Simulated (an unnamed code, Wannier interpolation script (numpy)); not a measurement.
**CoH: cost and accuracy of the Hall conductivities**

Cheaper and tighter settings are run for CoH. Which results move, and what do they cost?

Calculated with the unnamed code; PBEsol, plane waves, spinors with spin–orbit coupling; Wannier interpolation.

## (1) Set-up

Symmetry: Fm-3m, No. 225, cubic system. The conventional cell has a = 3.686 Å, b = 3.686 Å, c = 3.686 Å, α = 90.00°, β = 90.00°, γ = 90.00°. Nearest to Co lie 6 H at 1.84 Å. H has 6 Co at 1.84 Å nearest. Farther neighbours are not listed.

The cell is taken from the Materials Project. The cell comes from a database of computed structures and need not be a phase that has been made.

## (2) SCF on spinors, the unnamed code

Without spin–orbit coupling the anomalous Hall conductivity of a collinear magnet vanishes, so the run uses two-component states. It also sets the energy scale for the windows of the Wannier step. With the coupling on, the direction of the moments lowers the symmetry and decides which components may be finite. A path through the zone is solved too, as a test for the model.

Starting order: parallel moments, majority spin along (0.00, 0.00, 1.00).

File input.yaml:

```yaml
crystal:
  lattice:
    - [0.0, 1.84296171, 1.84296171]
    - [1.84296171, 0.0, 1.84296171]
    - [1.84296171, 1.84296171, 0.0]
  atoms:
    - { symbol: Co, position: [0.0, 0.0, 0.0], spin: 2.0, spin_axis: [0.0, 0.0, 1.0] }
    - { symbol: H, position: [0.5, 0.5, 0.5] }
kpoints:
  mp_grid: { grid: [8, 8, 8] }
  band_path:
    path:
      - [0.0, 0.0, 0.0]
      - [0.5, 0.0, 0.5]
      - [0.625, 0.25, 0.625]
      - [0.375, 0.375, 0.75]
      - [0.0, 0.0, 0.0]
      - [0.5, 0.5, 0.5]
    npoints: 15
scf:
  occupations: { method: fermi_dirac, width: 0.05 }
  n_extra_bands: 12
  max_iter: 120
hamiltonian:
  xc: pbesol
  pseudopotentials: { kind: nc_fr }
magnetization:
  noncollinear: true
  spin_orbit: true
basis:
  ecutwfc: 910.0
output:
  write_bands: true
  eigenvalues: true
checkpoint:
  write: ck
```

Run with:

```
$ dft run input.yaml --threads 2 --pin off --max-ram 5120MiB --backend cpu --events-out ev --progress --plain --runs-dir out
```

Numbers of over 12 decimals in the logs are rounded to 6 here.

What it wrote:

```text
Warning: basis.ecutwfc = 910 eV is below the records' recommended 1306.14654 eV, and the density's cutoff is lower with it unless basis.ecutrho_ratio is high enough to keep the records' density cutoff: compare with a run at a higher cutoff
scf.n_extra_bands = 12 over 18 filled bands (N_el = 18.0): the run solves 30 bands
Engine: dft, aarch64-unknown-linux-gnu
Pseudopotentials: kind: nc_fr
[...]
k-point 0: bands = [... 14 lower, 16.5034, 16.6756, 16.6926, 16.7274, 17.6440, 17.6474, 32.9766, 33.0070, ... 8 higher]
  k-point 1: bands = [... 14 lower, 16.3998, 16.4722, 16.7482, 16.8006, 17.5193, 17.5414, 30.5949, 30.6056, ... 8 higher]
  k-point 2: bands = [... 14 lower, 16.4832, 16.5046, 16.6854, 16.7446, 17.7121, 17.7555, 26.5960, 26.8225, ... 8 higher]
  k-point 58: bands = [... 14 lower, 17.3691, 18.3533, 18.3674, 18.3777, 18.7741, 18.8647, 21.9470, 22.7921, ... 8 higher]
[key lines of the parts left out:]
SCF converged after 13 iterations
Magnetization: |M| = 1.1706 μB,  M = (-0.0000, -0.0000, +1.1706) μB
Free energy (F): -4172.902031 eV
Fermi energy:    18.116731 eV
```

Wall time 14 s (2 threads of Arm Neoverse V2, shared host); peak memory 0.35 GiB.

Numbers from this step:

```
Fermi energy  : 18.12 eV
magnetization : 1.171 μB
```

The run ends ferromagnetic, in the typed pattern.

The cutoff lies under the one recommended for these potentials, to save time; total energies need not be converged at it.

## (3) The Wannier set

The dense sums are done on a tight-binding model made from this coarse mesh. The frozen window covers the Fermi energy, where the model has to be best; the outer window reaches high to give the trial orbitals states to project on.

Trial orbitals: Co 4s, Co 4p, Co 3d and H 1s (20 spinor functions). The windows are counted from the Fermi energy of the run before: outer to 48.0 eV above it, frozen to 2.0 eV.

input.yaml, the sections that differ from step 2:

```yaml
kpoints:
  mp_grid: { grid: [8, 8, 8] }
checkpoint:
  read: ck
  post_process_only: true
output:
  wannier:
    kmesh: [5, 5, 5]
    projections:
      - { species: Co, l: s, shell: 4 }
      - { species: Co, l: p, shell: 4 }
      - { species: Co, l: d, shell: 3 }
      - { species: H, l: s, shell: 1 }
    seedname: w
    disentanglement:
      window: [5.34, 66.12]
      frozen_window: [5.34, 20.12]
      conv_tol: 1.0e-07
      mix: 1.0
    minimise: true
    conv_tol: 1.0e-05
    max_iter: 1500
    write_tb: true
    ahc: { kmesh: [25, 25, 25], sigma_tolerance_s_per_cm: 50.0 }
# crystal, scf, hamiltonian, magnetization, basis: as in step 2
```

What it wrote:

```text
[...]
Co: the file doesn't list 4p, so it is added from the neutral free atom
[...]
Crystal: 2 atoms, lattice volume = 12.519 Å³
Basis set: ecut = 910 eV, 749 PW (Γ)
Bands: 30, of which v1, the nominal top of the filled ones, is band 18 counted from 1 (17 counted from 0)
Symmetry: 8 space group operations + 8 with time reversal
[...]
k-points: 59 of 512 (time reversal used)
[...]
WARN: <dir> 338 periodic images of 338 elements of H(R) lie 4.88e-4 to 1.95e-3 Å beyond their element's nearest image, near the 9.77e-4 Å window within which an element is shared among its images; whether they share it moves the interpolated H(k) by 3.0e-2 eV (Frobenius norm, root mean square over the Brillouin zone); at the model's own mesh points H(k) does not change
[key lines of the parts left out:]
Magnetization: |M| = 1.1706 μB,  M = (+0.0000, -0.0000, +1.1706) μB
Free energy (F): -4172.902031 eV
Fermi energy:    18.116731 eV
```

Run time: 41 s. Hardware: 2 threads; peak memory 0.38 GiB.

Read from the output:

* gauge-invariant spread: 10.05 Å²
* total spread: 12.78 Å²
* line searches of the spread: 83
* subspace iterations: 29
* mean miss of frozen states between mesh points: 0.006013 eV

The run warns that some states missed the solver's threshold; the test on the path below shows whether that reached the model.

## (4) Interpolation on dense meshes

Now the model is summed over the zone. Several meshes show the convergence; the finer ones use the symmetry of the state to skip equivalent points.

A script picks the subspace from the projections, lowers the spread by a short descent, and takes spin and orbital operators from the orthonormalised projections. Pairs of states closer than 0.02 eV are damped in the spin and orbital sums (the key broadening serves the optics alone). Meshes are rounded to multiples of the Wannier mesh, and the results are averaged over the point group, which imposes its zeros and equalities. The tops of the windows are set anew from the energies on the Wannier mesh. The key l_leaves_out drops the listed p shells from the orbital operator. Vectors are given as (σ_yz, σ_zx, σ_xy). The axis is that of the majority spin, which the programs print as a positive magnetization (up less down electrons); the magnetic moment of electrons points against their spin, so papers that count along it give the other sign.

File berry.in:

```
seed = w
model = projections
fermi_energy = 18.11673
temperature = 200
threads = 2
electrons = 10
moments = 0.000 -0.000 1.172  0.000 0.000 0.420
meshes = 25 25 25  55 55 55  85 85 85
reduce_mesh = true
outer_window = 5.34 54.78
frozen_window = 5.34 20.12
subspace_iterations = 15
spread_steps = 150
start = atomic
l_leaves_out = 2  # p shells of the metals
broadening = 0.2
plane = -0.0 -0.5 -0.5  0 1 0  0 0 1
plane_points = 61
node_window = 0.2
node_mesh = 14
tight_binding_limit = true
bands_file = bands.tsv
path = 0 0 0  0.5 0 0.5  0.625 0.25 0.625  0.375 0.375 0.75  0 0 0  0.5 0.5 0.5
check_window = 1.5
```

Run with:

```
$ python berry.py berry.in
```

What it wrote:

```text
Wannier interpolation of Berry-phase quantities

 bands 46, functions 20, k-points 125 (5 5 5), neighbours 8
 states in the outer window: 22 to 36; frozen: 10 to 12
 subspace: Omega_I = 11.7761 A^2 after 15 iterations; least singular value of the projections 9.76e-02; spread descent 14 steps; share on the trial orbitals 0.9954
 total spread 18.5310 A^2
   n      centre (A)                     spread (A^2)
   1    0.0000    0.0000    0.0000     1.3548
   2    0.0000    0.0000    0.0000     1.3770
   3    0.0000    0.0000    0.0000     1.7081
   4    0.0000    0.0000    0.0000     1.7305
   5    0.0000    0.0000    0.0000     1.7081
   6    0.0000    0.0000    0.0000     1.7305
[...]
sums are averaged over 16 operations of the point group (8 with time reversal)
 Fermi level of the model for 10 electrons at 200 K: 18.0782 eV (-39 meV from the typed one)

 bands on the path within 1.5 eV of the Fermi level: miss against the run's own, r.m.s. 63.5 meV, largest 488 meV (695 levels)
 model ready after 5 s

 anomalous Hall conductivity at the Fermi level (S/cm)
   mesh            T = 0: yz          zx          xy    |  T: yz          zx          xy       seconds   points summed
   25   25   25          0.0         0.0      -412.0  |         0.0         0.0      -310.9       5.1     15625
   55   55   55          0.0         0.0      -227.4  |         0.0         0.0      -217.4       5.0     15750
   85   85   85          0.0         0.0      -188.1  |         0.0         0.0      -207.4      16.0     50625
 mesh 25 25 25: spin Hall z:xy x:yz y:zx     149.6     487.2     468.5; orbital    2660.8    2732.5    2715.2; Nernst   0.000   0.000  -0.683
 mesh 55 55 55: spin Hall z:xy x:yz y:zx     121.5     449.0     426.5; orbital    2648.6    2721.8    2714.5; Nernst   0.000   0.000  -0.223
 mesh 85 85 85: spin Hall z:xy x:yz y:zx     138.4     651.6     596.5; orbital    2644.6    2724.4    2719.3; Nernst   0.000   0.000  -0.698
 without the off-diagonal position elements, mesh 55 55 55, at T:         0.0         0.0      -216.1
 largest part removed by the averaging on the shifted mesh 25 25 25 (noise of model and mesh): ahc 27, shc 115, ohc 37

 at the Fermi level, T = 200 K: states below 10.000, density of states 1.213 /eV a cell
 anomalous Nernst conductivity yz zx xy (A/(m K)):     0.000     0.000    -0.698
 plasma energies xx yy zz (eV):    6.370    6.370    6.362
 spin moment of the model (muB):    0.000    0.000    1.163
 orbital moment about the atoms (muB):   0.0000   0.0000   0.0449
 spin Hall conductivity ((hbar/e) S/cm); rows current, columns field
   x         0.0        0.0        0.0
             0.0        0.0      651.6
             0.0     -596.5        0.0
   y         0.0        0.0     -651.6
             0.0        0.0        0.0
           596.5        0.0        0.0
   z         0.0      138.4        0.0
          -138.4        0.0        0.0
             0.0        0.0        0.0
 orbital (atom-centred) Hall conductivity ((hbar/e) S/cm); rows current, columns field
   x         0.0        0.0        0.0
             0.0        0.0     2724.4
             0.0    -2719.3        0.0
   y         0.0        0.0    -2724.4
             0.0        0.0        0.0
          2719.3        0.0        0.0
   z         0.0     2644.6        0.0
         -2644.6        0.0        0.0
             0.0        0.0        0.0
[...]
curvature map on 61 x 61 points: largest |Omega| x y z (A^2)      541.1      541.1      540.8

 touching points of neighbouring bands within 0.2 eV: 13 found (2 s; the search isn't exhaustive)
    k (fractional)              lower band  E-EF (eV)  Chern number
   0.0880  -0.2023   0.2903       10      -0.194 line or unresolved
  -0.2023   0.0880   0.2903       10      -0.194 line or unresolved
   0.4926   0.2023   0.2903       10      -0.194 line or unresolved
   0.2023   0.4926   0.2903       10      -0.194 line or unresolved
   0.3590   0.3590   0.0000       10       0.141       -1
  -0.3590  -0.3590   0.0000       10       0.141       +1
  -0.3445  -0.3445   0.0000       11       0.117       -1
  -0.4926  -0.2023  -0.2903       10      -0.194 line or unresolved
  -0.2023  -0.4926  -0.2903       10      -0.194 line or unresolved
  -0.4124  -0.0726  -0.4850        9       0.037 line or unresolved
  -0.0726  -0.4124  -0.4850        9       0.037 line or unresolved
   0.2023  -0.0880  -0.2903       10      -0.194 line or unresolved
  -0.0880   0.2023  -0.2903       10      -0.194 line or unresolved

 done after 38 s
```

Elapsed: 38 s, on 2 threads; peak memory 0.23 GiB.

The model misses the run's bands near the Fermi energy by more than 50 meV r.m.s. or 400 meV, so its sums are not taken as properties.

This step gave:

```yaml
least_singular_value_of_the_projections: 0.09758
miss_along_the_path_near_the_fermi_energy_r_m_s: 0.06352 eV
miss_along_the_path_near_the_fermi_energy_largest: 0.4880 eV
```

## (5) SCF on spinors, the unnamed code

The chain is run anew with the cutoff, the self-consistent mesh, the Wannier mesh and the top of the frozen window raised together, so their effects aren't told apart.

Starting order: parallel moments, majority spin along (0.00, 0.00, 1.00).

input.yaml, the sections that differ from step 3:

```yaml
kpoints:
  mp_grid: { grid: [10, 10, 10] }
  band_path:
    path:
      - [0.0, 0.0, 0.0]
      - [0.5, 0.0, 0.5]
      - [0.625, 0.25, 0.625]
      - [0.375, 0.375, 0.75]
      - [0.0, 0.0, 0.0]
      - [0.5, 0.5, 0.5]
    npoints: 15
basis:
  ecutwfc: 1040.0
output:
  write_bands: true
  eigenvalues: true
checkpoint:
  write: ck
# crystal, scf, hamiltonian, magnetization: as in step 3
```

Run with:

```
$ dft run input.yaml --threads 2 --pin off --max-ram 5120MiB --backend cpu --events-out ev --progress --plain --runs-dir out
```

What it wrote:

```text
[...]
Crystal: 2 atoms, lattice volume = 12.519 Å³
Basis set: ecut = 1040 eV, 941 PW (Γ)
Bands: 30, of which v1, the nominal top of the filled ones, is band 18 counted from 1 (17 counted from 0)
Symmetry: 8 space group operations + 8 with time reversal
[...]
k-points: 102 of 1000 (time reversal used)
[...]
k-point 0: bands = [... 14 lower, 16.4122, 16.6490, 16.6537, 16.6980, 17.6188, 17.6219, 32.9756, 33.0004, ... 8 higher]
  k-point 1: bands = [... 14 lower, 16.3713, 16.5318, 16.7204, 16.7672, 17.5631, 17.5775, 31.3227, 31.3246, ... 8 higher]
  k-point 2: bands = [... 14 lower, 16.3738, 16.3919, 16.7647, 16.8362, 17.5921, 17.6355, 28.1752, 28.2994, ... 8 higher]
  k-point 101: bands = [... 14 lower, 17.3661, 18.3676, 18.3776, 18.3917, 18.7821, 18.8728, 21.9149, 22.8161, ... 8 higher]
[key lines of the parts left out:]
SCF converged after 14 iterations
Magnetization: |M| = 1.2087 μB,  M = (+0.0000, +0.0000, +1.2087) μB
Free energy (F): -4173.732064 eV
Fermi energy:    18.056955 eV
```

It took 23 s on 2 threads; peak memory 0.43 GiB; 46 s of CPU time.

Read from the output:

```
Fermi energy  : 18.06 eV
magnetization : 1.209 μB
```

The run ends ferromagnetic, in the typed pattern.

Against the run before, the free energy moves by -415 meV an atom.

## (6) Overlaps and projections

The Wannier step is made anew for this run.

Trial orbitals: Co 4s, Co 4p, Co 3d and H 1s (20 spinor functions). The windows are counted from the Fermi energy of the run before: outer to 48.0 eV above it, frozen to 3.0 eV.

input.yaml, the sections that differ from step 5:

```yaml
kpoints:
  mp_grid: { grid: [10, 10, 10] }
checkpoint:
  read: ck
  post_process_only: true
output:
  wannier:
    kmesh: [6, 6, 6]
    projections:
      - { species: Co, l: s, shell: 4 }
      - { species: Co, l: p, shell: 4 }
      - { species: Co, l: d, shell: 3 }
      - { species: H, l: s, shell: 1 }
    seedname: w
    disentanglement:
      window: [5.34, 66.06]
      frozen_window: [5.34, 21.06]
      conv_tol: 1.0e-07
      mix: 1.0
    minimise: true
    conv_tol: 1.0e-05
    max_iter: 1500
    write_tb: true
    ahc: { kmesh: [24, 24, 24], sigma_tolerance_s_per_cm: 50.0 }
# crystal, scf, hamiltonian, magnetization, basis: as in step 5
```

What it wrote:

```text
[...]
Co: the file doesn't list 4p, so it is added from the neutral free atom
[...]
Crystal: 2 atoms, lattice volume = 12.519 Å³
Basis set: ecut = 1040 eV, 941 PW (Γ)
Bands: 30, of which v1, the nominal top of the filled ones, is band 18 counted from 1 (17 counted from 0)
Symmetry: 8 space group operations + 8 with time reversal
[...]
k-points: 102 of 1000 (time reversal used)
[...]
k-point 0: bands = [... 14 lower, 16.4122, 16.6490, 16.6537, 16.6980, 17.6188, 17.6219, 32.9756, 33.0004, ... 8 higher]
  k-point 1: bands = [... 14 lower, 16.3713, 16.5318, 16.7204, 16.7672, 17.5631, 17.5775, 31.3227, 31.3246, ... 8 higher]
  k-point 2: bands = [... 14 lower, 16.3738, 16.3919, 16.7647, 16.8362, 17.5921, 17.6355, 28.1752, 28.2994, ... 8 higher]
  k-point 101: bands = [... 14 lower, 17.3661, 18.3676, 18.3776, 18.3917, 18.7821, 18.8728, 21.9149, 22.8161, ... 8 higher]
[...]
[key lines of the parts left out:]
Magnetization: |M| = 1.2087 μB,  M = (-0.0000, +0.0000, +1.2087) μB
Free energy (F): -4173.732064 eV
Fermi energy:    18.056955 eV
```

Wall time 50 s (2 threads); peak memory 0.57 GiB; 96 s of CPU time.

This step gave:

```yaml
gauge_invariant_spread: 10.37 Å²
total_spread: 13.19 Å²
line_searches_of_the_spread: 71
subspace_iterations: 39
mean_miss_of_frozen_states_between_mesh_points: 0.004419 eV
```

The run warns that some states missed the solver's threshold; the test on the path below shows whether that reached the model.

(Part 1 of 3 ends here.)

[Logs and program files are shortened in this print: banners, set-up blocks, solver, clock and traceback lines can be left out without a mark of their own.]

[Logs are printed without paths, hosts, clocks, repeated set-up lines and the standing remarks that a program may print on its own settings, such as how far it seeks lower states.]

[Hosts, paths, dates, database ids (printed as entryN), source tags and the programs' standing remarks are cut or masked in the printed files.]

[Where a cell is said to come from a database of computed structures, the database is the Materials Project.]

[Lattice constants of own cells that a recipe calls measured were typed without a cited source.]
